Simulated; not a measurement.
# Charge state 0 of Si_i (8-fold void) in SiO2 (P3_121)

How does the lattice of SiO2 (P3_121) respond to Si_i (8-fold void) at charge 0, and which states lie at the filling edge? The model is a cell of 72 host atoms with 1 Si put in.

Main program and level: unnamed code; plane-wave PAW DFT, r2SCAN, HSE06 and PBE0 form with 0.4 exact exchange; relaxation and single points of a defect supercell.

This is a report of a sequence of runs, with most program output left out.

### Step 1. Set-up

The cell holds 73 atoms: 25 Si and 48 O. Cell: a = 9.842 Å, b = 9.842 Å, c = 10.833 Å, α = 90.0°, β = 90.0°, γ = 120.0°. It derives from SiO2 (space group P3_121). Nearest the centre at fractional (1.000, 0.173, 0.083): Si73 at 0.00 Å, O54 at 2.26 Å, O6 at 2.26 Å, O59 at 2.27 Å, O7 at 2.27 Å, O13 at 2.39 Å, O44 at 2.39 Å, Si1 at 2.47 Å.

As a file:

Known beforehand: the electronic dielectric constant, (2.49, 2.49, 2.52), and the static one, (4.64, 4.64, 4.86), computed on the host (DFPT, PBEsol, on the r2SCAN cell), and a cell off the functional's own equilibrium shifts the ionic part.

The cell's shortest repeat is 9.8 Å.

### Step 2. Relaxing the atoms, r2SCAN

Random displacements of about 0.05 Å break the site symmetry at the start, so that the relaxation can reach a distorted minimum if there is one. Forces are taken at one point at (¼, ¼, ¼).

File q0.relax/input.yaml:

```yaml
crystal:
  lattice:
    - [4.92110207, 0.0, 0.0]
    - [-2.46055103, 4.2617994, 0.0]
    - [0.0, 0.0, 5.41653476]
  atoms:
    - { symbol: Si, position: [0.531029, 0.531029, 0.0] }
    - { symbol: Si, position: [0.0, 0.468971, 0.666667] }
    - { symbol: Si, position: [0.468971, 0.0, 0.333333] }
    - { symbol: O, position: [0.269038, 0.413213, 0.784584] }
    - { symbol: O, position: [0.586787, 0.855825, 0.117918] }
    - { symbol: O, position: [0.144175, 0.730962, 0.451251] }
    - { symbol: O, position: [0.413213, 0.269038, 0.215416] }
    - { symbol: O, position: [0.730962, 0.144175, 0.548749] }
    - { symbol: O, position: [0.855825, 0.586787, 0.882082] }
  supercell: [2, 2, 2]
  defects:
    - { interstitial: { symbol: Si, position: [1.0, 0.173454, 0.083333] } }
basis:
  ecutwfc: 500
  xc_grid: 2
hamiltonian:
  xc: r2scan
  pseudopotentials: { kind: paw, paw: { folder: soft_1 } }
kpoints:
  mp_grid: { grid: [1, 1, 1], shift: [0.25, 0.25, 0.25] }
scf:
  occupations: { method: fixed }
  max_iter: 60
output:
  forces: true
  charged_corrections:
    epsilon: [2.49, 2.49, 2.52]
    static_epsilon: [4.64, 4.64, 4.86]
    defect_position: [1.0, 0.173476, 0.083333]
relax:
  f_tol: 0.02
  max_steps: 60
  random_displacement: { amplitude: 0.05, seed: 8025 }
checkpoint:
  write: "../q0.relax.run"
  compress: false
  write_wavefunctions: true
  write_every: 100000
```

Command:

```bash
$ dft run input.yaml --threads 8 --pin off --max-ram 18841MiB --backend cpu --events-out ev --progress --plain --runs-dir out
```

The job ended after 1.8 min (8 threads of Arm Neoverse V2, shared host; peak memory 2.1 GiB).

The steps of the relaxation:

```csv
step,energy less that of the first step (eV),largest force component (eV/Å)
1,0.0000,5.2344
2,-3.4484,3.6592
3,-6.2970,1.3053
4,-6.9472,1.1119
5,-7.1215,0.4266
6,-7.0559,1.0311
7,-7.2193,0.3718
8,-7.1996,0.6266
9,-7.2666,0.1320
10,-7.2720,0.0834
11,-7.2740,0.0910
12,-7.2753,0.0665
13,-7.2761,0.0541
14,-7.2764,0.0168
15,-7.2764,0.0168
```

Relaxation steps 6, 8 were tried and not accepted.

The atoms that moved most (Å, from the sites as typed, ahead of the random displacement, the mean shift of all atoms taken out):

```csv
atom,dx,dy,dz,length
O13,0.147,0.256,-0.317,0.433
O44,-0.297,-0.002,0.316,0.433
O5,0.297,0.120,0.141,0.350
O43,-0.252,-0.196,-0.140,0.348
O7,0.281,-0.013,-0.005,0.281
O59,-0.130,-0.248,0.003,0.280
Si73,-0.125,0.216,0.000,0.250
O15,-0.187,0.134,-0.024,0.231
```

The largest force component ends at 0.0168 eV/Å, within the tolerance of 0.02 eV/Å. The energy fell by 7.28 eV, counted from the randomly displaced start.

Neighbours of Si73 at the end:

```csv
atom,distance (Å)
O6,1.919
O54,1.919
Si1,2.399
Si39,2.401
O59,2.702
O7,2.702
O13,2.802
O44,2.803
Si2,2.863
```

### Step 3. Relaxing the atoms, HSE06

A change of functional changes the forces, most of all where a carrier localises, so the structure is relaxed again under HSE06.

The sampling is now the zone centre alone.

File q0.hrelax/input.yaml:

```yaml
crystal:
  checkpoint: "../q0.relax.run"
  host: checkpoint
basis:
  ecutwfc: 420
  xc_grid: 2
hamiltonian:
  xc: hse06
  pseudopotentials: { kind: paw, paw: { folder: soft_1 } }
kpoints:
  mp_grid: { grid: [1, 1, 1] }
scf:
  occupations: { method: fixed }
  max_iter: 60
output:
  forces: true
  charged_corrections:
    epsilon: [2.49, 2.49, 2.52]
    static_epsilon: [4.64, 4.64, 4.86]
    defect_position: [1.0, 0.173476, 0.083333]
relax:
  f_tol: 0.03
  max_steps: 40
  escape_saddle: false
checkpoint:
  write: "../q0.hrelax.run"
  compress: false
  write_wavefunctions: true
  write_every: 100000
```

Wall time 4.6 min (8 threads); peak memory 2.2 GiB; 35 min of CPU time.

Step by step:

```csv
step,energy less that of the first step (eV),largest force component (eV/Å)
1,0.0000,0.1261
2,-0.0090,0.0842
3,-0.0189,0.1609
4,-0.0194,0.1469
5,-0.0213,0.1545
6,-0.0216,0.1408
7,-0.0121,0.3840
8,-0.0314,0.0388
9,-0.0326,0.0147
```

Relaxation step 7 was tried and not accepted.

The atoms that moved most (Å):

```csv
atom,dx,dy,dz,length
O59,0.079,-0.012,0.064,0.102
O7,-0.030,-0.074,-0.061,0.101
O43,0.012,-0.056,-0.043,0.072
O25,0.020,-0.053,-0.043,0.071
O5,0.042,-0.037,0.043,0.070
O41,0.034,-0.045,0.041,0.070
O61,0.030,-0.040,-0.043,0.066
O23,0.015,-0.048,0.041,0.065
```

The largest force component ends at 0.0147 eV/Å, within the tolerance of 0.03 eV/Å. The energy fell by 0.03 eV.

Neighbours of Si73 at the end:

```csv
atom,distance (Å)
O6,1.911
O54,1.912
Si1,2.404
Si39,2.405
O7,2.695
O59,2.696
O13,2.795
O44,2.796
```

### Step 4. Levels and charges at this geometry

This run also reports how far each state near the gap is spread.

File q0.hyb/input.yaml:

```yaml
crystal:
  checkpoint: "../q0.hrelax.run"
  host: checkpoint
basis:
  ecutwfc: 420
  xc_grid: 2
hamiltonian:
  xc: hse06
  pseudopotentials: { kind: paw, paw: { folder: soft_1 } }
kpoints:
  mp_grid: { grid: [1, 1, 1] }
scf:
  occupations: { method: fermi_dirac, width: 0.01 }
  max_iter: 60
output:
  forces: true
  charged_corrections:
    epsilon: [2.49, 2.49, 2.52]
    static_epsilon: [4.64, 4.64, 4.86]
    defect_position: [1.0, 0.173476, 0.083333]
  eigenvalues: true
  eigenstates: { localisation: true }
  populations: true
checkpoint:
  read: "../q0.hrelax.run"
  write: "../q0.hyb.run"
  compress: false
  write_wavefunctions: false
  write_every: 100000
```

It took 35 s on 8 threads; peak memory 2.2 GiB.

States next to the filling edge at the first k-point, on the run's own zero (eigenstates.tsv). The participation number counts the atoms that a state is spread over, of 73; bands count from 0.

```csv
spin,band,energy (eV),occupation,participation,largest share on,share
both,188,1.374,2.00,11.9,O18,0.18
both,189,1.461,2.00,25.6,O18,0.09
both,190,1.601,2.00,9.7,O18,0.21
both,191,1.679,2.00,8.8,O18,0.21
both,192,2.876,2.00,6.4,Si73,0.33
both,193,5.002,2.00,5.6,Si73,0.37
both,194,8.959,0.00,9.3,Si73,0.30
both,195,9.489,0.00,33.0,Si73,0.13
both,196,9.795,0.00,7.3,Si73,0.33
both,197,11.243,0.00,35.0,Si73,0.07
both,198,11.320,0.00,50.1,Si73,0.04
```

Under HSE06 at the zone centre alone, the highest filled state is spread over 6 of 73 atoms, and the lowest empty one, 3.96 eV above it, is spread over 9 of 73 atoms.

Valence electrons by atom (Löwdin), nearest atoms first, with the excess over far atoms of the same element, which can also hold differences between inequivalent host sites (the log counts sites from 0):

```csv
atom,distance from the centre (Å),electrons,excess
Si73,0.27,3.529,1.323
O6,2.07,6.717,-0.070
O54,2.07,6.717,-0.070
Si1,2.35,2.443,0.237
Si39,2.35,2.443,0.237
O7,2.52,6.799,0.012
O59,2.52,6.799,0.012
O13,2.76,6.776,-0.011
```

### Step 5. Single point on the relaxed structure

The energy is taken again at one point at (¼, ¼, ¼), on the same structure.

The sampling is now one point at (¼, ¼, ¼).

q0.hybq/input.yaml, as its differences from q0.hyb/input.yaml of step 4:

```diff
@@ -10,3 +10,3 @@
 kpoints:
-  mp_grid: { grid: [1, 1, 1] }
+  mp_grid: { grid: [1, 1, 1], shift: [0.25, 0.25, 0.25] }
 scf:
@@ -21,7 +21,5 @@
   eigenvalues: true
-  eigenstates: { localisation: true }
-  populations: true
 checkpoint:
   read: "../q0.hrelax.run"
-  write: "../q0.hyb.run"
+  write: "../q0.hybq.run"
   compress: false
```

Wall time 1.8 min (8 threads); peak memory 2.8 GiB.

Under HSE06 at one point at (¼, ¼, ¼) the largest force component on this structure is 0.03 eV/Å. Filled and empty levels lie 4.03 eV apart.

### Step 6. Single point, PBE0 form with 0.4 exact exchange

PBE0 form with 0.4 exact exchange on the same structure is run to see how far the result rests on the functional; the sampling changes too, to the zone centre alone, so differences hold both changes.

The sampling is now the zone centre alone.

q0.hyb2/input.yaml, as its differences from q0.hybq/input.yaml of step 5:

```diff
@@ -7,6 +7,6 @@
 hamiltonian:
-  xc: hse06
+  xc: { preset: pbe0, exx: 0.4 }
   pseudopotentials: { kind: paw, paw: { folder: soft_1 } }
 kpoints:
-  mp_grid: { grid: [1, 1, 1], shift: [0.25, 0.25, 0.25] }
+  mp_grid: { grid: [1, 1, 1] }
 scf:
@@ -23,3 +23,3 @@
   read: "../q0.hrelax.run"
-  write: "../q0.hybq.run"
+  write: "../q0.hyb2.run"
   compress: false
```

It took 50 s on 8 threads; peak memory 2.3 GiB; 6.1 min of CPU time.

Under PBE0 form with 0.4 exact exchange at the zone centre alone the largest force component on this structure is 0.27 eV/Å, so it isn't at rest in these settings. Filled and empty levels lie 5.95 eV apart, against 3.96 eV under HSE06 at the same k-points.

### Step 7. Results

```
charge                                                                 : 0
total moment                                                           : none, the run has no spin polarisation
energy gained in the first finished relaxation of this state as set up : 7.28 eV, from the start as set up
largest displacement from the places given at the start (HSE06)        : 0.42 Å, counted against the far atoms
neighbours of Si73 (HSE06)                                             : O 1.91, O 1.91, Si 2.40, Si 2.40, O 2.70, O 2.70 Å
highest filled state at the first k-point                              : spread over 6 of 73 atoms
lowest empty state at the first k-point                                : 3.96 eV above it, spread over 9 of 73 atoms
```

In words: At charge 0 the cell relaxes by 7.28 eV from its start (a figure that depends in part on that start) in its first finished relaxation; after the last one (HSE06) atoms stand up to 0.42 Å from the places given at the start; at the first k-point the highest filled state is spread over 6 of 73 atoms and the lowest empty one lies 3.96 eV above it. The energy fell by 7.276 eV from the randomly displaced start; against the sites as typed, O13 ends farthest off, by 0.43 Å, once the mean shift is taken out. Under HSE06, from the first step to the last the energy fell by 0.033 eV, and the largest move was 0.10 Å (O59 and 1 other atom alike). What this leaves open: sampling at the zone centre alone can move energies of charged and open-shell states by tenths of an eV or more in cells of this size; the structures are those of HSE06; force components of up to 0.27 eV/Å remain in a run at the final settings.

[Logs are printed without paths, hosts, clocks, repeated set-up lines and the standing remarks that a program may print on its own settings, such as how far it seeks lower states.]

[Hosts, paths, dates, database ids (printed as entryN), source tags and the programs' standing remarks are cut or masked in the printed files.]

[A defect's name tells the site on which it was built; relaxed atoms can leave that site.]

[For some hosts the program warned that the k-mesh of the response run may be too coarse for force constants and the static dielectric constant; such warnings are not shown here.]
